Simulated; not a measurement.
**Muon sites in LaSF**

Wanted: stable muon positions in LaSF, their energies and their couplings to electrons and nuclei. The muon is a hydrogen atom in the runs.

Method: DFT, PBE, plane-wave PAW, PAW set soft_1, spin-polarised where the cell is neutral, scalar-relativistic.

## Step 1: The starting structure

The cell holds 25 atoms: 8 La, 8 S, 8 F and 1 H. Its edges and angles: a = 8.088 Å, b = 8.088 Å, c = 9.042 Å, α = 116.6°, β = 116.6°, γ = 90.0°. It derives from LaSF. Nearest the centre at fractional (-0.002, -0.005, 0.503): H25 at 0.00 Å, S11 at 2.23 Å, S14 at 2.26 Å, S9 at 2.32 Å, S13 at 2.32 Å, La6 at 2.73 Å, La3 at 2.75 Å, La5 at 2.78 Å. The cell carries charge +1.

## Step 2: Start at (-0.002, -0.005, 0.503), cell charge +1

The muon is put into a void, 2.23 Å from the nearest atom. The cell has one electron fewer, as for a bare positive muon.

input.yaml

```yaml
crystal:
  lattice:
    - [0.0, -8.0876, 0.0]
    - [-8.0876, 0.0, 0.0]
    - [4.0438, 4.0438, -7.0041]
  atoms:
    - { symbol: La, position: [0.865025, 0.115025, 0.23005] }
    - { symbol: La, position: [0.365025, 0.115025, 0.23005] }
    - { symbol: La, position: [0.865025, 0.615025, 0.23005] }
    - { symbol: La, position: [0.365025, 0.615025, 0.23005] }
    - { symbol: La, position: [0.384975, 0.134975, 0.76995] }
    - { symbol: La, position: [0.884975, 0.134975, 0.76995] }
    - { symbol: La, position: [0.384975, 0.634975, 0.76995] }
    - { symbol: La, position: [0.884975, 0.634975, 0.76995] }
    - { symbol: S, position: [0.0752, 0.3252, 0.6504] }
    - { symbol: S, position: [0.5752, 0.3252, 0.6504] }
    - { symbol: S, position: [0.0752, 0.8252, 0.6504] }
    - { symbol: S, position: [0.5752, 0.8252, 0.6504] }
    - { symbol: S, position: [0.1748, 0.9248, 0.3496] }
    - { symbol: S, position: [0.6748, 0.9248, 0.3496] }
    - { symbol: S, position: [0.1748, 0.4248, 0.3496] }
    - { symbol: S, position: [0.6748, 0.4248, 0.3496] }
    - { symbol: F, position: [0.25, 0.25, 0.0] }
    - { symbol: F, position: [0.75, 0.25, 0.0] }
    - { symbol: F, position: [0.25, 0.75, 0.0] }
    - { symbol: F, position: [0.75, 0.75, 0.0] }
    - { symbol: F, position: [0.5, 0.5, 0.0] }
    - { symbol: F, position: [0.0, 0.5, 0.0] }
    - { symbol: F, position: [0.5, 0.0, 0.0] }
    - { symbol: F, position: [0.0, 0.0, 0.0] }
    - { symbol: H, position: [-0.00228, -0.00475, 0.50286] }
total_charge: 1
kpoints:
  mp_grid: { grid: [2, 2, 2] }
scf:
  lower_state_search: "off"
  occupations: { method: fermi_dirac, width: 0.02 }
hamiltonian:
  xc: pbe
  pseudopotentials: { kind: paw, paw: { folder: soft_1 } }
output:
  forces: true
# [... lines on directions and stored grids left out ...]
relax:
  f_tol: 0.03
  max_steps: 35
```

Launch:

```
> dft run input.yaml --threads 4 --pin off --max-ram 8192MiB --backend cpu --events-out ev --progress --plain --runs-dir out
```

Numbers of over 12 decimals in the logs are rounded to 6 here.

Output:

```text
Engine: dft, aarch64-unknown-linux-gnu
Pseudopotentials: kind: paw
Pseudopotential: La, paw, valence charge 11, recommended cutoff 420 eV (normal), soft_1/La.paw
Pseudopotential: S, paw, valence charge 6, recommended cutoff 420 eV (normal), soft_1/S.paw
Pseudopotential: F, paw, valence charge 7, recommended cutoff 420 eV (normal), soft_1/F.paw
Pseudopotential: H, paw, valence charge 1, recommended cutoff 420 eV (normal), soft_1/H.paw
Functional definition: PBE
  parameter kappa = 0.804
  parameter beta = 0.066725
  exchange = pbe_x(kappa = kappa, mu = beta*pi^2/3)
  correlation = pbe_c(beta = beta)
Crystal: 25 atoms, lattice volume = 458.133 Å³
Basis set: ecut = 420 eV, 8963 PW (Γ), exchange–correlation on 120×120×128 points (8 copies of the dense FFT grid, shifted against one another)
Bands: 121, of which v1, the nominal top of the filled ones, is band 96 counted from 1 (95 counted from 0)
Symmetry: 1 space group operations
Space group: P1 (ITA 1), of the structure as read, at distance tolerance 7.7e-5 Å
k-points: 8
Non-local potential: La, projectors of the file, l = 0: 3, l = 1: 2, l = 2: 2, l = 3: 3
Non-local potential: S, projectors of the file, l = 0: 2, l = 1: 2, l = 2: 1
Non-local potential: F, projectors of the file, l = 0: 2, l = 1: 2, l = 2: 1
Non-local potential: H, projectors of the file, l = 0: 2, l = 1: 1
PAW form: soft (Blöchl's): semilocal exchange-correlation on the pseudo side does not see the compensation charge
PAW one-centre angular grid: La, 590 points (default); XC on 64 Gauss nodes
PAW one-centre angular grid: S, 110 points (default); XC on 64 Gauss nodes
PAW one-centre angular grid: F, 110 points (default); XC on 64 Gauss nodes
PAW one-centre angular grid: H, 110 points (default); XC on 64 Gauss nodes
Initial density: superposition of atomic densities (chi_scale 0.1, normalization cell, long waves kept (reshape's long-wave potential 0.32 eV rms))
Initial wavefunctions: pseudopotential atomic-orbital guess
Functional: x = pbe(κ = 0.804, μ = 0.219515), c = pbe(β = 0.066725)
SCF iter   1: F=—  HF=-63884.921251 eV  |F-HF|=—  |Δ(HF+E_count)|=         —  Δρ=5.75e-1  dr2=2.57e3  ethr=3.10e-3  ⟨swp⟩=7.0  Hψ=4462  notcnv=0
preconditioner: auto → Kerker (q_TF=auto, 2.360 Å⁻¹)  [metal: Δε(μ)=0.006 eV  Ē_g=9.293 eV  σ=0.020 eV  W_gap=0.08  n_scr=88 (ndim 8)  ℏωp=23.0 eV  f_vac=0.000  D(μ)=144.98/eV (n_scr^D=3352)]
SCF iter   2: F=—  HF=-63774.076928 eV  |F-HF|=—  |Δ(HF+E_count)|=    1.11e2  Δρ=6.48e-2  dr2=3.80e1  ethr=3.10e-3  ⟨swp⟩=26.4  Hψ=11805  notcnv=0  defer=35
preconditioner: auto → Resta (q_TF=auto, 2.360 Å⁻¹)  ε∞=5.6  [insulator: Δε(μ)=0.732 eV  Ē_g=10.716 eV  σ=0.020 eV  W_gap=1.00  n_scr=88 (ndim 8)  ℏωp=23.0 eV  f_vac=0.000  D(μ)=0.00/eV (n_scr^D=0)  ε∞_Penn≈5.6]
[...]
SCF converged after 6 iterations
Free energy (F): -63763.573205 eV
Harris-Foulkes:  -63763.573205 eV  (|F-HF|=9.40e-9)
Internal energy: -63763.573205 eV  (E = F + TS)
E sigma→0 (E₀):  -63763.573205 eV
Fermi energy:    9.932714 eV
[...]
--- Forces (eV/Å), atoms counted from 1 ---
  atom   1  La     0.01068560     0.01217167    -0.00816930
  atom   2  La     0.00981229    -0.00920845    -0.00780385
  atom   3  La    -0.00969914     0.00922666    -0.00236666
  atom   4  La    -0.01045345    -0.01012430    -0.00668286
  atom   5  La    -0.01543517    -0.01109782     0.00250672
  atom   6  La    -0.01586038     0.01358322     0.00366885
  atom   7  La     0.01604924    -0.01409344    -0.00141648
  atom   8  La     0.01425555     0.01380912     0.00166903
[...]
atom  22  F      0.00172024     0.00114020    -0.00333365
  atom  23  F      0.00093329    -0.00033748     0.00483000
  atom  24  F     -0.00026125    -0.00179360     0.00089594
  atom  25  H     -0.00561139     0.00575836     0.00484688
  max |Σ_I F_I| component: 3.65e-5 eV/Å
--- Band table (eV; the first three rows and the last of 8) ---
  k-point 0: bands = [... 92 lower, 8.6458, 9.1142, 9.1184, 9.1332, 10.7195, 11.9251, 12.1097, 12.2474, ... 21 higher]
  k-point 1: bands = [... 92 lower, 8.5275, 8.6665, 9.0238, 9.0537, 11.2281, 11.4110, 12.1396, 12.2542, ... 21 higher]
  k-point 2: bands = [... 92 lower, 8.3711, 8.3864, 8.8717, 8.9630, 11.7632, 11.7878, 12.0794, 12.1201, ... 21 higher]
  k-point 7: bands = [... 92 lower, 8.6485, 8.7145, 8.7691, 8.9595, 12.0170, 12.1033, 12.1848, 12.1980, ... 21 higher]
--- Relaxed structure (12 steps of the walk, 11 accepted, 0 SCFs on fresh bases) ---
  F+E_penalty+E_count = -63763.57320514 eV   max|allowed force component| = 1.605e-2 eV/Å
  atoms:
    - { symbol: La, position: [0.873240, 0.121259, 0.234711] }
    - { symbol: La, position: [0.368888, 0.122487, 0.231747] }
    - { symbol: La, position: [0.863929, 0.605969, 0.210301] }
    - { symbol: La, position: [0.373056, 0.621113, 0.234713] }
    - { symbol: La, position: [0.388620, 0.141770, 0.767502] }
    - { symbol: La, position: [0.891818, 0.153086, 0.785319] }
    - { symbol: La, position: [0.391185, 0.635584, 0.767154] }
    - { symbol: La, position: [0.885314, 0.638505, 0.767482] }
    - { symbol: S, position: [0.078675, 0.330365, 0.650790] }
    - { symbol: S, position: [0.579414, 0.329905, 0.649710] }
    - { symbol: S, position: [0.067367, 0.837121, 0.644872] }
    - { symbol: S, position: [0.580028, 0.831729, 0.650815] }
    - { symbol: S, position: [0.178740, 0.927822, 0.349963] }
    - { symbol: S, position: [0.692172, 0.925243, 0.357826] }
    - { symbol: S, position: [0.178575, 0.431169, 0.350130] }
    - { symbol: S, position: [0.681743, 0.430847, 0.349956] }
    - { symbol: F, position: [0.254559, 0.255036, 0.00154044] }
    - { symbol: F, position: [0.752123, 0.253266, -0.000886467] }
    - { symbol: F, position: [0.255691, 0.759195, -0.00373336] }
    - { symbol: F, position: [0.751874, 0.753077, -0.00260387] }
    - { symbol: F, position: [0.503886, 0.505065, -0.00266096] }
    - { symbol: F, position: [0.00544686, 0.506583, -0.000888091] }
    - { symbol: F, position: [0.496646, 0.000205169, -0.00372918] }
    - { symbol: F, position: [0.00609831, 0.00657414, 0.00155686] }
    - { symbol: H, position: [-0.101369, -0.127725, 0.511276] }
```

It took 1.9 min on 4 threads of Arm Neoverse V1, shared host; peak memory 1.7 GiB.

The steps of the relaxation:

```csv
step,energy less that of the first step (eV),largest force component (eV/Å)
1,0.0000,0.7598
2,0.4456,1.7533
3,-0.2471,0.3395
4,-0.3138,0.6020
5,-0.4611,1.0487
6,-0.7574,1.1800
7,-0.9870,0.5840
8,-1.1393,0.3690
9,-1.2199,0.1890
10,-1.2633,0.0963
11,-1.2812,0.0507
12,-1.2817,0.0161
```

Relaxation step 2 was tried and not accepted.

The atoms that moved most (Å):

```csv
atom,dx,dy,dz,length
H25,1.029,0.835,-0.059,1.326
La3,-0.007,-0.071,0.138,0.156
La6,-0.084,0.007,-0.108,0.137
S11,-0.119,0.041,0.039,0.131
S14,0.030,-0.107,-0.058,0.125
F19,-0.089,-0.061,0.026,0.111
La5,-0.065,-0.039,0.017,0.078
F22,-0.057,-0.048,0.006,0.074
```

The relaxed structure:

```cif
data_structure
_symmetry_space_group_name_H-M 'P 1'
_symmetry_Int_Tables_number 1
_cell_length_a 8.0876
_cell_length_b 8.0876
_cell_length_c 9.0422
_cell_angle_alpha 116.565
_cell_angle_beta 116.565
_cell_angle_gamma 90.000
_cell_volume 458.13
loop_
_atom_site_label
_atom_site_type_symbol
_atom_site_fract_x
_atom_site_fract_y
_atom_site_fract_z
_atom_site_occupancy
La1 La 0.87324 0.12126 0.23471 1
La2 La 0.36889 0.12249 0.23175 1
La3 La 0.86393 0.60597 0.21030 1
La4 La 0.37306 0.62111 0.23471 1
La5 La 0.38862 0.14177 0.76750 1
La6 La 0.89182 0.15309 0.78532 1
La7 La 0.39119 0.63558 0.76715 1
La8 La 0.88531 0.63850 0.76748 1
S9 S 0.07868 0.33037 0.65079 1
S10 S 0.57941 0.32990 0.64971 1
S11 S 0.06737 0.83712 0.64487 1
S12 S 0.58003 0.83173 0.65081 1
S13 S 0.17874 0.92782 0.34996 1
S14 S 0.69217 0.92524 0.35783 1
S15 S 0.17857 0.43117 0.35013 1
S16 S 0.68174 0.43085 0.34996 1
F17 F 0.25456 0.25504 0.00154 1
F18 F 0.75212 0.25327 0.99911 1
F19 F 0.25569 0.75920 0.99627 1
F20 F 0.75187 0.75308 0.99740 1
F21 F 0.50389 0.50507 0.99734 1
F22 F 0.00545 0.50658 0.99911 1
F23 F 0.49665 0.00021 0.99627 1
F24 F 0.00610 0.00657 0.00156 1
H25 H 0.89863 0.87228 0.51128 1
```

Nearest to the muon at the end: S 1.50 Å, S 1.83 Å, La 2.49 Å, La 2.53 Å, S 3.32 Å, S 3.32 Å. The second moment of the nuclear dipoles gives a zero-field width Δ of 0.139 μs⁻¹.

## Step 3: Start at (-0.002, -0.005, 0.503), neutral cell

The muon is put into a void, 2.23 Å from the nearest atom. The cell keeps the electron, as for muonium.

input.yaml: that of step 2 with these lines changed.

```diff
@@ -30,4 +30,5 @@
     - { symbol: F, position: [0.0, 0.0, 0.0] }
-    - { symbol: H, position: [-0.00228, -0.00475, 0.50286] }
-total_charge: 1
+    - { symbol: H, position: [-0.00228, -0.00475, 0.50286], spin: 0.8 }
+magnetization:
+  spin_polarized: true
 kpoints:
```

Output:

```text
[...]
Crystal: 25 atoms, lattice volume = 458.133 Å³
Basis set: ecut = 420 eV, 8963 PW (Γ), exchange–correlation on 120×120×128 points (8 copies of the dense FFT grid, shifted against one another)
Bands: 122, of which v1, the nominal top of the filled ones, is band 97 counted from 1 (96 counted from 0)
Symmetry: 1 space group operations
[...]
k-points: 8
[...]
Starting moments: Σ|m| = 0.8 μB on 1 of 25 sites
[...]
SCF iter   1: F=—  HF=-63894.765001 eV  |F-HF|=—  |Δ(HF+E_count)|=         —  Δρ=3.05e-1 (↑3.05e-1 ↓3.05e-1)  dr2=2.95e3  dr2_m=1.07e-1  M=0.237 μB ∫|m|=0.414 μB  β_m=0.30  ethr=3.10e-3  ⟨swp⟩=6.8  Hψ=9076  notcnv=0
[...]
spin=Collinear: Kerker preconditioning applied to the charge; magnetization (m = ρ↑ − ρ↓) channel mixes plain (no charge-response kernel on spin).
[...]
- { symbol: La, position: [0.878425, 0.632899, 0.761639] }
    - { symbol: S, position: [0.072585, 0.329763, 0.645524] }
    - { symbol: S, position: [0.573824, 0.326937, 0.647927] }
    - { symbol: S, position: [0.067463, 0.810957, 0.635175] }
    - { symbol: S, position: [0.573542, 0.827473, 0.647439] }
    - { symbol: S, position: [0.172719, 0.925768, 0.348629] }
    - { symbol: S, position: [0.675628, 0.925732, 0.348658] }
    - { symbol: S, position: [0.173453, 0.426113, 0.344930] }
    - { symbol: S, position: [0.671188, 0.426165, 0.344923] }
    - { symbol: F, position: [0.245736, 0.244943, -0.00826109] }
    - { symbol: F, position: [0.748640, 0.251578, -0.00241565] }
    - { symbol: F, position: [0.248968, 0.754858, -0.00179248] }
    - { symbol: F, position: [0.748807, 0.751953, -0.00207486] }
    - { symbol: F, position: [0.497719, 0.502101, -0.00356453] }
    - { symbol: F, position: [-0.00157961, 0.502088, -0.00355161] }
    - { symbol: F, position: [0.496651, 0.000268431, -0.00366102] }
    - { symbol: F, position: [-0.000623578, 0.00026301, -0.00368724] }
    - { symbol: H, position: [0.054567, -0.016724, 0.609377] }
[key lines of the parts left out:]
SCF converged after 8 iterations
Magnetization: 0.0000 μB (96.5000 up, 96.5000 down)
Free energy (F): -63752.405373 eV
Fermi energy:    11.096973 eV
```

Run time: 5.2 min. Hardware: 4 threads; peak memory 1.9 GiB; 20 min of CPU time.

The steps of the relaxation:

```csv
step,energy less that of the first step (eV),largest force component (eV/Å)
1,0.0000,0.2644
2,0.1001,0.5996
3,-0.0379,0.0606
4,-0.0418,0.0924
5,-0.0655,0.2399
6,-0.1540,0.4166
7,-0.2303,0.2472
8,-0.3104,0.3177
9,-0.3759,0.2518
10,-0.3652,1.0512
11,-0.4153,0.1583
12,-0.4229,0.0548
13,-0.4239,0.0266
```

Relaxation steps 2, 10 were tried and not accepted.

The atoms that moved most (Å):

```csv
atom,dx,dy,dz,length
H25,0.528,-0.029,-0.746,0.914
S11,0.054,0.001,0.107,0.119
La3,-0.011,0.001,0.102,0.102
S9,-0.057,0.001,0.034,0.066
La8,-0.017,0.019,0.058,0.064
La7,-0.017,-0.017,0.058,0.063
La6,-0.048,0.018,0.033,0.061
La5,-0.048,-0.016,0.033,0.060
```

The relaxed structure:

```cif
data_structure
_symmetry_space_group_name_H-M 'P 1'
_symmetry_Int_Tables_number 1
_cell_length_a 8.0876
_cell_length_b 8.0876
_cell_length_c 9.0422
_cell_angle_alpha 116.565
_cell_angle_beta 116.565
_cell_angle_gamma 90.000
_cell_volume 458.13
loop_
_atom_site_label
_atom_site_type_symbol
_atom_site_fract_x
_atom_site_fract_y
_atom_site_fract_z
_atom_site_occupancy
La1 La 0.86501 0.11761 0.23033 1
La2 La 0.36424 0.11669 0.22874 1
La3 La 0.85765 0.60911 0.21556 1
La4 La 0.36524 0.61873 0.23082 1
La5 La 0.38459 0.13855 0.76525 1
La6 La 0.88037 0.13854 0.76529 1
La7 La 0.38291 0.63288 0.76166 1
La8 La 0.87843 0.63290 0.76164 1
S9 S 0.07258 0.32976 0.64552 1
S10 S 0.57382 0.32694 0.64793 1
S11 S 0.06746 0.81096 0.63518 1
S12 S 0.57354 0.82747 0.64744 1
S13 S 0.17272 0.92577 0.34863 1
S14 S 0.67563 0.92573 0.34866 1
S15 S 0.17345 0.42611 0.34493 1
S16 S 0.67119 0.42617 0.34492 1
F17 F 0.24574 0.24494 0.99174 1
F18 F 0.74864 0.25158 0.99758 1
F19 F 0.24897 0.75486 0.99821 1
F20 F 0.74881 0.75195 0.99793 1
F21 F 0.49772 0.50210 0.99644 1
F22 F 0.99842 0.50209 0.99645 1
F23 F 0.49665 0.00027 0.99634 1
F24 F 0.99938 0.00026 0.99631 1
H25 H 0.05457 0.98328 0.60938 1
```

Nearest to the muon at the end: S 1.51 Å, La 2.40 Å, La 2.40 Å, S 2.67 Å, F 2.74 Å, S 2.78 Å. The cell's moment is 0.00 μB: the start moment was lost and the run ended unpolarised, so it gives no muonium coupling; whether a polarised solution lies lower at this site wasn't tested.

## Step 4: Start at (-0.040, 0.208, 0.441), cell charge +1

The muon is put 1.48 Å from its nearest atom, a rough guess at a bonding site. The cell has one electron fewer, as for a bare positive muon.

input.yaml: that of step 3 with these lines changed.

```diff
@@ -30,5 +30,4 @@
     - { symbol: F, position: [0.0, 0.0, 0.0] }
-    - { symbol: H, position: [-0.00228, -0.00475, 0.50286], spin: 0.8 }
-magnetization:
-  spin_polarized: true
+    - { symbol: H, position: [-0.04002, 0.20833, 0.44057] }
+total_charge: 1
 kpoints:
@@ -43,3 +42,2 @@
   forces: true
-# [... lines on directions and stored grids left out ...]
 relax:
```

Output:

```text
[...]
Crystal: 25 atoms, lattice volume = 458.133 Å³
Basis set: ecut = 420 eV, 8963 PW (Γ), exchange–correlation on 120×120×128 points (8 copies of the dense FFT grid, shifted against one another)
Bands: 121, of which v1, the nominal top of the filled ones, is band 96 counted from 1 (95 counted from 0)
Symmetry: 1 space group operations
[...]
k-points: 8
[...]
SCF iter   1: F=—  HF=-63888.501564 eV  |F-HF|=—  |Δ(HF+E_count)|=         —  Δρ=6.28e-1  dr2=3.12e3  ethr=3.10e-3  ⟨swp⟩=6.4  Hψ=4656  notcnv=0
[...]
SCF iter  13: F=-63759.866378 eV  HF=-63759.866378 eV  |F-HF|=4.98e-8  |Δ(HF+E_count)|=   3.03e-6  Δρ=1.88e-5  dr2=1.23e-6  ethr=1.17e-8  ⟨swp⟩=5.5  Hψ=3962  notcnv=0
SCF 1 converged in 13 iterations: F = -63759.866378 eV  dr2 = 1.23e-6
[...]
- { symbol: La, position: [0.389840, 0.639774, 0.764762] }
    - { symbol: La, position: [0.883834, 0.636856, 0.764888] }
    - { symbol: S, position: [0.065348, 0.315282, 0.641301] }
    - { symbol: S, position: [0.578531, 0.327149, 0.648451] }
    - { symbol: S, position: [0.077217, 0.828465, 0.648453] }
    - { symbol: S, position: [0.578062, 0.827996, 0.647522] }
    - { symbol: S, position: [0.177329, 0.930031, 0.347365] }
    - { symbol: S, position: [0.690836, 0.940771, 0.355529] }
    - { symbol: S, position: [0.177080, 0.427013, 0.347469] }
    - { symbol: S, position: [0.680097, 0.427263, 0.347367] }
    - { symbol: F, position: [0.252939, 0.254666, -0.0011455] }
    - { symbol: F, position: [0.750717, 0.254088, -0.00314131] }
    - { symbol: F, position: [0.254370, 0.745184, -0.00623427] }
    - { symbol: F, position: [0.750600, 0.752598, -0.00471559] }
    - { symbol: F, position: [0.495252, 0.504304, -0.00623325] }
    - { symbol: F, position: [0.00473195, 0.502875, -0.0011426] }
    - { symbol: F, position: [0.502663, 0.000533724, -0.00471802] }
    - { symbol: F, position: [0.00415223, 0.000651342, -0.00314188] }
    - { symbol: H, position: [-0.104489, 0.145448, 0.507781] }
[key lines of the parts left out:]
SCF converged after 3 iterations
Free energy (F): -63763.573161 eV
Fermi energy:    9.932259 eV
```

Wall time 81 s (4 threads); peak memory 1.7 GiB.

Step by step:

```csv
step,energy less that of the first step (eV),largest force component (eV/Å)
1,0.0000,12.2176
2,-2.5095,4.7499
3,-3.1706,1.2336
4,-3.3051,0.3424
5,-3.4118,0.4357
6,-3.5120,0.6698
7,-3.6271,0.4390
8,-3.6920,0.1521
9,-3.7046,0.1142
10,-3.7068,0.0202
11,-3.7068,0.0201
```

The atoms that moved most (Å):

```csv
atom,dx,dy,dz,length
H25,0.780,0.793,-0.471,1.208
La1,-0.069,-0.070,0.156,0.185
S14,-0.105,-0.106,-0.042,0.155
La6,0.011,0.010,-0.095,0.096
La7,-0.060,-0.060,0.036,0.092
S9,0.043,0.043,0.064,0.088
F19,0.014,-0.061,0.044,0.076
F21,-0.060,0.013,0.044,0.075
```

The relaxed structure:

```cif
data_structure
_symmetry_space_group_name_H-M 'P 1'
_symmetry_Int_Tables_number 1
_cell_length_a 8.0876
_cell_length_b 8.0876
_cell_length_c 9.0422
_cell_angle_alpha 116.565
_cell_angle_beta 116.565
_cell_angle_gamma 90.000
_cell_volume 458.13
loop_
_atom_site_label
_atom_site_type_symbol
_atom_site_fract_x
_atom_site_fract_y
_atom_site_fract_z
_atom_site_occupancy
La1 La 0.86252 0.11245 0.20772 1
La2 La 0.37189 0.12163 0.23245 1
La3 La 0.87170 0.62182 0.23245 1
La4 La 0.36736 0.61729 0.22921 1
La5 La 0.38692 0.13377 0.76489 1
La6 La 0.89048 0.14041 0.78344 1
La7 La 0.38984 0.63977 0.76476 1
La8 La 0.88383 0.63686 0.76489 1
S9 S 0.06535 0.31528 0.64130 1
S10 S 0.57853 0.32715 0.64845 1
S11 S 0.07722 0.82846 0.64845 1
S12 S 0.57806 0.82800 0.64752 1
S13 S 0.17733 0.93003 0.34736 1
S14 S 0.69084 0.94077 0.35553 1
S15 S 0.17708 0.42701 0.34747 1
S16 S 0.68010 0.42726 0.34737 1
F17 F 0.25294 0.25467 0.99885 1
F18 F 0.75072 0.25409 0.99686 1
F19 F 0.25437 0.74518 0.99377 1
F20 F 0.75060 0.75260 0.99528 1
F21 F 0.49525 0.50430 0.99377 1
F22 F 0.00473 0.50287 0.99886 1
F23 F 0.50266 0.00053 0.99528 1
F24 F 0.00415 0.00065 0.99686 1
H25 H 0.89551 0.14545 0.50778 1
```

Nearest to the muon at the end: S 1.50 Å, S 1.82 Å, La 2.49 Å, La 2.53 Å, S 3.32 Å, S 3.32 Å. The second moment of the nuclear dipoles gives a zero-field width Δ of 0.139 μs⁻¹.

(Part 1 of 2 ends here.)

[Logs are printed without paths, hosts, clocks, repeated set-up lines and the standing remarks that a program may print on its own settings, such as how far it seeks lower states.]

[Hosts, paths, dates, database ids (printed as entryN), source tags and the programs' standing remarks are cut or masked in the printed files.]
